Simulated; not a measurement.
**Bands by layer and vacuum level of bilayer VClO**

How far below the vacuum do the levels of bilayer VClO lie, and where along the normal do they sit?

Calculated with an electronic-structure code; DFT, PBEsol+U, plane-wave PAW, default files, scalar-relativistic.

Report form: the programs' logs are mostly left out.

### 1. Set-up

Symmetry: Pmmn, No. 59, orthorhombic system. The conventional cell has a = 3.300 Å, b = 3.780 Å, c = 7.910 Å, α = 90.00°, β = 90.00°, γ = 90.00°. V has 4 O at 1.97 to 2.08 Å and 2 Cl at 2.36 Å nearest. Nearest to Cl lie 2 V at 2.36 Å. Nearest to O lie 4 V at 1.97 to 2.08 Å. Farther neighbours and most contacts between anions are not listed.

### 2. The crystal that the slab is cut from

The crystal itself, as given and without relaxation, is the reference for what the surface changes.

The input, input.yaml:

```yaml
crystal:
  lattice:
    - [3.3, 0.0, 0.0]
    - [0.0, 3.78, 0.0]
    - [0.0, 0.0, 7.91]
  atoms:
    - { symbol: V, position: [0.5, 0.0, 0.8852], spin: 2.0 }
    - { symbol: V, position: [0.0, 0.5, 0.1148], spin: 2.0 }
    - { symbol: Cl, position: [0.0, 0.0, 0.6721] }
    - { symbol: Cl, position: [0.5, 0.5, 0.3279] }
    - { symbol: O, position: [0.0, 0.0, 0.0458] }
    - { symbol: O, position: [0.5, 0.5, 0.9542] }
magnetization:
  spin_polarized: true
kpoints:
  mp_grid: { grid: [8, 6, 4] }
scf:
  occupations: { method: fermi_dirac, width: 0.02 }
  n_extra_bands: 4
hamiltonian:
  xc: pbesol
  pseudopotentials: { kind: paw }
  hubbard:
    projectors: ortho-atomic
    sites: [{ species: V, l: d, u_eff: 3.25 }]
output:
  forces: true
  stress: true
```

On the command line:

```bash
$ dft run input.yaml --threads 4 --pin off --max-ram 14336MiB --backend cpu --events-out ev --progress --plain --runs-dir out
```

Run time: 60 s. Hardware: 4 threads of Arm Neoverse V1, shared host; peak memory 1.4 GiB.

Numbers from this step:

```yaml
free_energy: -9015.5427 eV
fermi_energy: 7.086 eV
gap_by_band_count: 1.435 eV
magnetization: 4.000 μB
absolute_magnetization: 4.194 μB
site_moments: 1.532, 1.532, -0.01212, -0.01212, -0.01689, -0.01689 μB
symmetry_operations: 8
pressure: 1.401 GPa
```

This run is spin-polarised, with a net moment of 4.00 μB a cell.

### 3. Relaxation

System of this step: VClO. The cell holds 12 atoms: 4 Cl, 4 V and 4 O. Cell: a = 3.300 Å, b = 3.780 Å, c = 28.097 Å, α = 90.0°, β = 90.0°, γ = 90.0°. It derives from VClO. How the cell was made: sheets cut from a layered crystal; 2 sheets. Regions: L1, 1 atom (1 Cl); L2, 1 atom (1 V); L3, 1 atom (1 O); mid, 2 atoms (2 Cl); rest, 7 atoms (3 O, 3 V and 1 Cl). Vacuum lies along c.

Levels and vacuum steps follow bond lengths, so the atoms are relaxed first. A dispersion term is on, which sets the spacing of the sheets.

The input, input.yaml:

```yaml
crystal:
  lattice:
    - [3.3, 0.0, 0.0]
    - [0.0, 3.78, 0.0]
    - [0.0, 0.0, 28.097378]
  atoms:
    - { symbol: Cl, position: [0.5, 0.5, 0.733071178] }
    - { symbol: V, position: [0.0, 0.5, 0.673079068], spin: 2.0 }
    - { symbol: O, position: [0.0, 0.0, 0.653654124] }
    - { symbol: O, position: [0.5, 0.5, 0.627866807] }
    - { symbol: V, position: [0.5, 0.0, 0.608441862], spin: 2.0 }
    - { symbol: Cl, position: [0.0, 0.0, 0.548449752] }
    - { symbol: Cl, position: [0.5, 0.5, 0.451550248] }
    - { symbol: V, position: [0.0, 0.5, 0.391558138], spin: 2.0 }
    - { symbol: O, position: [0.0, 0.0, 0.372133193] }
    - { symbol: O, position: [0.5, 0.5, 0.346345876] }
    - { symbol: V, position: [0.5, 0.0, 0.326920932], spin: 2.0 }
    - { symbol: Cl, position: [0.0, 0.0, 0.266928822] }
magnetization:
  spin_polarized: true
kpoints:
  mp_grid: { grid: [6, 6, 1] }
scf:
  occupations: { method: fermi_dirac, width: 0.02 }
  n_extra_bands: 11
hamiltonian:
  xc: pbesol
  pseudopotentials: { kind: paw }
  dispersion: d3bj
  hubbard:
    projectors: ortho-atomic
    sites: [{ species: V, l: d, u_eff: 3.25 }]
output:
  forces: true
  write_potential: true
  volumetric_format: []
relax:
  f_tol: 0.03
  max_steps: 45
  cell: { fix: [c, alpha, beta] }
```

Elapsed: 4.3 min, on 4 threads; peak memory 2.5 GiB.

Relaxation path:

```csv
step,energy less that of the first step (eV),largest force component (eV/Å),pressure (GPa),volume (Å³)
1,0.0000,0.1315,-0.15,350.49
2,-0.0215,0.1186,-0.10,347.02
3,-0.0259,0.0305,-0.04,347.82
4,-0.0270,0.0220,-0.01,347.65
5,-0.0276,0.0172,-0.03,347.39
6,-0.0278,0.0012,0.00,347.27
7*,-0.0249,0.0013,-0.01,347.27
7*,-0.0249,0.0013,-0.01,347.27
```

Relaxation steps marked * repeat the geometry before them on a plane-wave basis chosen anew for their cell, so energy and pressure can jump there.

```csv
cell as run,before,after,change
a (Å),3.300,3.298,-0.1 %
b (Å),3.780,3.748,-0.8 %
```

The atoms that moved most (Å, along periodic axes as changes of fractional coordinates times the final cell, across vacuum about the mean position):

```csv
atom,dx,dy,dz,length
Cl7,0.000,0.000,0.130,0.130
Cl6,0.000,0.000,-0.130,0.130
O3,0.000,0.000,-0.126,0.126
O10,0.000,0.000,0.126,0.126
V5,0.000,0.000,-0.125,0.125
V8,0.000,0.000,0.125,0.125
V2,0.000,0.000,-0.091,0.091
V11,0.000,0.000,0.091,0.091
```

The relaxed structure:

```cif
data_structure
_symmetry_space_group_name_H-M 'P 1'
_symmetry_Int_Tables_number 1
_cell_length_a 3.2976
_cell_length_b 3.7480
_cell_length_c 28.0974
_cell_angle_alpha 90.000
_cell_angle_beta 90.000
_cell_angle_gamma 90.000
_cell_volume 347.27
loop_
_atom_site_label
_atom_site_type_symbol
_atom_site_fract_x
_atom_site_fract_y
_atom_site_fract_z
_atom_site_occupancy
Cl1 Cl 0.50000 0.50000 0.73033 1
V2 V 0.00000 0.50000 0.66985 1
O3 O 0.00000 0.00000 0.64919 1
O4 O 0.50000 0.50000 0.62464 1
V5 V 0.50000 0.00000 0.60400 1
Cl6 Cl 0.00000 0.00000 0.54382 1
Cl7 Cl 0.50000 0.50000 0.45618 1
V8 V 0.00000 0.50000 0.39600 1
O9 O 0.00000 0.00000 0.37536 1
O10 O 0.50000 0.50000 0.35081 1
V11 V 0.50000 0.00000 0.33015 1
Cl12 Cl 0.00000 0.00000 0.26967 1
```

A gap read on the k-mesh alone can miss the band edges.

Numbers from this step:

```
free energy                                                         : -18033.2365 eV
Fermi energy                                                        : 1.513 eV
magnetization                                                       : 8.000 μB
absolute magnetization                                              : 8.398 μB
pressure                                                            : -0.01153 GPa
gap on the k-mesh                                                   : 1.425 eV
ionisation potential, upper face                                    : 6.524 eV
upper vacuum level less the lowest empty level (Kohn–Sham affinity) : 5.099 eV
ionisation potential, lower face                                    : 6.524 eV
```

The relaxation ends with a largest force component of 0.0013 eV/Å.

### 4. Bands by layer

The main run: bands along the zone's path, each state's share in the top and middle regions, the DOS and the planar potential.

The input, input.yaml:

```yaml
crystal:
  lattice:
    - [3.2976042475, 0.0, 0.0]
    - [0.0, 3.7479997306, 0.0]
    - [0.0, 0.0, 28.097378]
  atoms:
    - { symbol: Cl, position: [0.5, 0.5, 0.7303349452] }
    - { symbol: V, position: [0.0, 0.5, 0.6698473925], spin: 2.0 }
    - { symbol: O, position: [0.0, 0.0, 0.6491867758] }
    - { symbol: O, position: [0.5, 0.5, 0.6246444612] }
    - { symbol: V, position: [0.5, 0.0, 0.6039957675], spin: 2.0 }
    - { symbol: Cl, position: [0.0, 0.0, 0.543820445] }
    - { symbol: Cl, position: [0.5, 0.5, 0.456179555] }
    - { symbol: V, position: [0.0, 0.5, 0.3960042325], spin: 2.0 }
    - { symbol: O, position: [0.0, 0.0, 0.3753555388] }
    - { symbol: O, position: [0.5, 0.5, 0.3508132242] }
    - { symbol: V, position: [0.5, 0.0, 0.3301526075], spin: 2.0 }
    - { symbol: Cl, position: [0.0, 0.0, 0.2696650548] }
magnetization:
  spin_polarized: true
kpoints:
  mp_grid: { grid: [8, 8, 1] }
scf:
  occupations: { method: fermi_dirac, width: 0.02 }
  n_extra_bands: 12
hamiltonian:
  xc: pbesol
  pseudopotentials: { kind: paw }
  hubbard:
    projectors: ortho-atomic
    sites: [{ species: V, l: d, u_eff: 3.25 }]
output:
  forces: true
  write_potential: true
  volumetric_format: []
  dos:
    projected: true
    de: 0.05
    e_range: [-30, 12]
    method: { smearing: { sigma: 0.12, scheme: gaussian } }
  eigenstates:
    kpoints:
      - [0.5, 0.0, 0.0]
      - [0.45, 0.0, 0.0]
      - [0.4, 0.0, 0.0]
      - [0.35, 0.0, 0.0]
      - [0.3, 0.0, 0.0]
      - [0.25, 0.0, 0.0]
      # [... 28 more points ...]
      - [0.5, 0.125, 0.0]
      - [0.5, 0.0625, 0.0]
    e_range: [-8.0, 6.0]
    unfold:
      supercell_matrix: [[1, 0, 0], [0, 1, 0], [0, 0, 1]]
      layers:
        axis: 3
        edges: [0.127303, 0.363085, 0.406579, 0.593421, 0.636914, 0.872696]
```

It took 4.4 min on 4 threads; peak memory 3.4 GiB; 17 min of CPU time.

This step gave:

- free energy: -18031.0630 eV
- Fermi energy: 1.510 eV
- magnetization: 8 μB
- zero of energy: valence-band maximum
- share of occupied states in no projected shell: 0.0059 of the occupied states in the window

A(k,E), total, spin up over k along the path and E. Zero: valence-band maximum.

Ten even steps from '_' (0.2 eV⁻¹) to '@' (15.2 eV⁻¹), each cell a mean:
```
--------==++++++++++++--______________________________________________::--
========--::::........::--::..........________________________________--==
__________________________::------------======--::..____________..--==..__
______________________________________________..::--============--..______
__________________________________________________________________________
__________________________________________________________________________
__________..______________________..........::::--==========--..__________
******++--::::::::........::--======------------::..........::==++++++****
------==++++====::......--++==--::..__..--==========================------
__________..::----======--........--====::________________________________
______........::--****++--------::......__________________________________
======++++++++++####@@@@@@####****####**==----::....::::::::======++++====
========----==++##++----==++==--::::::::++----++####++====------++++++++==
++==--::::::==++----====------::::::::::--**++::..::--======****======++++
__..::::..==++::....____::----::::::::::::::--==::--==++++==..____________
____..--**==________________::==..______..::==++%%****++====::____________
--==++++------::................====--====::..::==++========****++==------
**++++--::..::::------------==++******++----==--..____........::==++******
====::::::::::..........::::::....::====**--________________________..====
__....::::::::::::::::....______..::____..--==..__________________==--..__
______________..........::::::..______________----..__________::==..______
__________________________________________________--====--====::__________
```
Columns: k along the path (Å⁻¹) from 0 to 3.58; rows upwards: E (eV) from -7 to 2.96.

A(k,E), total, spin dn over k along the path and E. Zero: valence-band maximum.

Values in eV⁻¹, 12 rows by 16 columns, each cell a mean:
```
0.4 0.4 0.4 0.5 0.6 0.7 1.9 3.0 2.9 3.1 4.0 4.2 4.2 4.1 2.9 0.5
0.2 0.2 0.2 0.2 0.2 0.2 0.2 0.2 0.2 0.2 0.2 0.3 0.3 0.3 0.2 0.2
0.1 0.1 0.1 0.1 0.1 0.1 0.1 0.1 0.1 0.1 0.1 0.1 0.1 0.1 0.1 0.1
0.1 0.1 0.1 0.1 0.2 0.1 0.1 0.1 0.1 0.1 0.1 0.1 0.1 0.1 0.1 0.1
0.3 0.3 0.3 0.3 0.4 0.3 0.3 0.3 0.2 0.2 0.2 0.2 0.2 0.2 0.2 0.3
4.3 4.3 4.1 4.9 5.5 4.9 4.8 4.8 3.6 1.8 0.6 0.5 0.5 1.1 3.6 4.3
5.1 5.1 6.8 9.5 9.5 8.9 6.0 4.6 5.8 7.2 7.8 7.8 7.1 8.1 6.5 5.2
4.6 6.0 6.5 3.8 3.1 4.4 6.4 5.3 4.7 6.2 7.3 6.9 8.1 4.8 3.9 4.3
6.0 5.4 4.4 3.3 2.8 3.2 5.3 7.1 6.9 6.4 6.8 7.5 6.9 8.0 6.1 6.0
7.1 6.3 5.1 4.4 4.3 3.9 2.9 4.2 6.0 4.3 1.0 0.6 0.7 1.4 6.0 7.3
0.5 0.5 0.8 1.7 2.2 2.2 2.2 1.5 0.6 1.9 4.0 4.0 3.8 4.1 1.6 0.5
0.1 0.1 0.1 0.1 0.2 0.2 0.2 0.1 0.1 0.2 0.3 0.6 0.8 0.3 0.2 0.1
```
Columns: k along the path (Å⁻¹) from 0 to 3.58; rows upwards: E (eV) from -7 to 2.96.

A(k,E), top over k along the path and E. Zero: valence-band maximum.

Values in eV⁻¹, 12 rows by 16 columns, each cell a mean:
```
1.66 1.73 1.83 1.59 1.47 1.01 0.75 0.94 0.92 1.00 1.23 1.17 1.14 1.16 0.95 1.32
0.27 0.21 0.16 0.13 0.13 0.43 0.97 1.03 1.05 1.09 1.09 1.01 0.91 0.96 1.07 0.49
0.10 0.09 0.09 0.08 0.08 0.09 0.11 0.11 0.11 0.13 0.17 0.29 0.39 0.32 0.16 0.10
0.45 0.47 0.55 0.33 0.15 0.16 0.26 0.67 0.83 0.93 1.06 1.10 1.10 0.93 0.47 0.45
1.91 1.88 1.61 1.25 0.96 1.39 1.58 1.07 1.01 1.34 1.23 1.18 1.19 1.39 1.88 1.90
1.39 1.47 1.75 2.54 3.34 2.34 1.99 2.15 1.64 0.61 0.31 0.30 0.32 0.56 1.23 1.37
2.94 3.11 3.48 4.97 5.30 5.39 3.96 3.21 3.54 3.34 3.78 3.51 3.16 3.59 3.56 3.06
2.71 2.51 3.18 2.47 1.86 2.24 2.74 2.45 2.36 3.50 2.87 2.93 3.67 2.94 2.23 2.58
2.11 3.02 2.38 1.10 0.90 1.09 2.27 2.54 2.45 2.73 3.69 4.23 3.57 3.08 2.07 1.96
3.79 2.88 2.12 2.10 2.12 2.07 2.12 3.08 3.25 2.17 1.12 0.74 0.98 1.59 3.30 3.84
0.97 0.91 1.18 1.37 1.37 1.22 1.00 1.09 1.18 1.57 1.29 1.08 1.03 1.17 1.26 1.11
0.09 0.10 0.13 0.24 0.35 0.47 0.43 0.12 0.09 0.18 0.95 1.11 1.10 1.06 0.36 0.10
```
Columns: k along the path (Å⁻¹) from 0 to 3.58; rows upwards: E (eV) from -7 to 2.96.

A(k,E), middle over k along the path and E. Zero: valence-band maximum.

Ten even steps from '_' (0.0 eV⁻¹) to '@' (8.0 eV⁻¹), each cell a mean:
```
______..................________....................................______
..........______________..____________________________________________....
____________________________....................__________________....____
__________________________________________________................________
__________________________________________________________________________
__________________________________________________________________________
__________________________________________________________________________
::::::....____________________________________________________......::::::
........::::....__________..____________..................................
........__........::::::....______........______________________________..
----====----====++**##**++++****++++++==::::..__________________..--====--
----==++**##**##%%@@@@@@@@@@%%##%%%%%%@@##++++++++==========++++++==------
--------::::--++**++==========--::::..::++++==++**####****++==++====------
++==--::::::==++--------====++==----------####++::::--==++++****++++++++++
__..::..::====::....____....::--========----==++++----------..____________
____..--++==..________________..............::--**##**======--::......____
--==++++==::..................::::::::::::::::..::----========++++====----
====--::........................................______........::::--======
....______________________________..........__________________________....
__________________________________________________________________________
__________________________________________________________________________
__________________________________________________________________________
```
Columns: k along the path (Å⁻¹) from 0 to 3.58; rows upwards: E (eV) from -7 to 2.96.

Peaks of A(k,E) at the labelled points: for each region the eleven nearest the zero at most, each over 6 % of that point's highest, and the highest may be left out; weight and spread sum the levels within three half widths or 0.3 eV, so near peaks share levels. Peaks of the spectral function, the first 40 of 103 rows:

```csv
point,weight on,E (eV),A (1/eV),weight near the peak,rms spread of levels (eV)
X,total,-3.16,17.49,8,0.098
X,total,-2.98,20.66,14,0.173
X,total,-2.84,20.77,12,0.137
X,total,-2.2,13.9,4,0.024
X,total,-1.64,12.1,4,0.039
X,total,-0.66,14.79,8,0.123
X,total,-0.44,14.7,8,0.123
X,total,2.32,13.28,4,0.004
X,top,-3.16,4.616,2.16,0.099
X,top,-2.96,5.554,3.588,0.168
X,top,-2.86,5.21,2.957,0.133
X,top,-2.18,3.512,0.999,0.019
X,top,-1.6,3.419,1.001,0.01
X,top,-0.68,3.675,2.004,0.129
X,top,-0.42,3.679,2.004,0.129
X,top,2.32,3.312,1,0.001
X,middle,-3.18,6.055,2.896,0.096
X,middle,-3,5.973,3.288,0.129
X,middle,-2.64,2.94,0.983,0.091
X,middle,-2.22,4.331,1.208,0.006
X,middle,-1.68,6.381,1.929,0.002
X,middle,-0.66,2.409,1.543,0.112
X,middle,-0.44,3.475,1.543,0.112
X,middle,2.32,2.364,0.717,0.001
Γ,total,-3.18,12.3,6,0.153
Γ,total,-2.84,15.33,6,0.12
Γ,total,-2.26,29.23,19,0.161
Γ,total,-2.04,31.1,16,0.132
Γ,total,-1.62,19.47,7,0.097
Γ,total,-1.22,8.726,2,0
Γ,total,-0.62,7.111,2,0
Γ,total,2.56,7.514,2,0.022
Γ,total,2.94,13.62,4,0.032
Γ,top,-3.16,2.821,1.383,0.149
Γ,top,-2.82,4.361,1.502,0.062
Γ,top,-2.24,7.278,5.164,0.154
Γ,top,-2.06,9.6,4.482,0.115
Γ,top,-1.62,4.842,1.518,0.051
Γ,top,-1.22,2.176,0.5,0
Γ,top,-0.62,1.788,0.503,0
```

(Part 1 of 2 ends here.)

[Logs are printed without paths, hosts, clocks, repeated set-up lines and the standing remarks that a program may print on its own settings, such as how far it seeks lower states.]

[Hosts, paths, dates, database ids (printed as entryN), source tags and the programs' standing remarks are cut or masked in the printed files.]

[Maps of the electrostatic potential energy from the program leave out the sawtooth potential of an applied field or a dipole correction, so their vacuum need not be flat; work functions include it.]
